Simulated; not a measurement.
# Which magnetic ion is it?

A crystal has the composition Rb2MF5, where M is a 3d element. A calculation (PBE+U, spin-orbit coupling in second variation) gives:

| Quantity | Value |
| --- | --- |
| S | 2 |
| g | ⊥ 2.0000, ∥ 1.9898 |
| D, with anisotropic exchange | -2.97 cm⁻¹ (-88.9 GHz) |
| moment in its sphere | 3.29 μB |

Q: Name the magnetic ion and its oxidation state.

The crystal is Rb2MnF5, space group P4/mmm. The spin sits on Mn, with 6 F at 1.87 to 2.08 Å round it. With the usual charges of the other elements M must be +3. High-spin ions of that charge with S = 2 are d4 and d6, Mn and Co; the sign of the g shift picks Mn³⁺ high-spin d⁴. Low-spin ions are left aside. The shift is negative: in a shell less than half full the orbital moment opposes the spin.

Cost of the run (SCF, magnetic anisotropy and fields at the nuclei, PBE+U, spin-polarised, Rb2MnF5, 8 atoms, k-mesh 3×3×4, cutoff 420 eV): 77 s of wall time on 2 threads of AMD EPYC 7R43 (Zen 3), shared host.

[Hosts, paths, dates, database ids (printed as entryN), source tags and the programs' standing remarks are cut or masked in the printed files.]
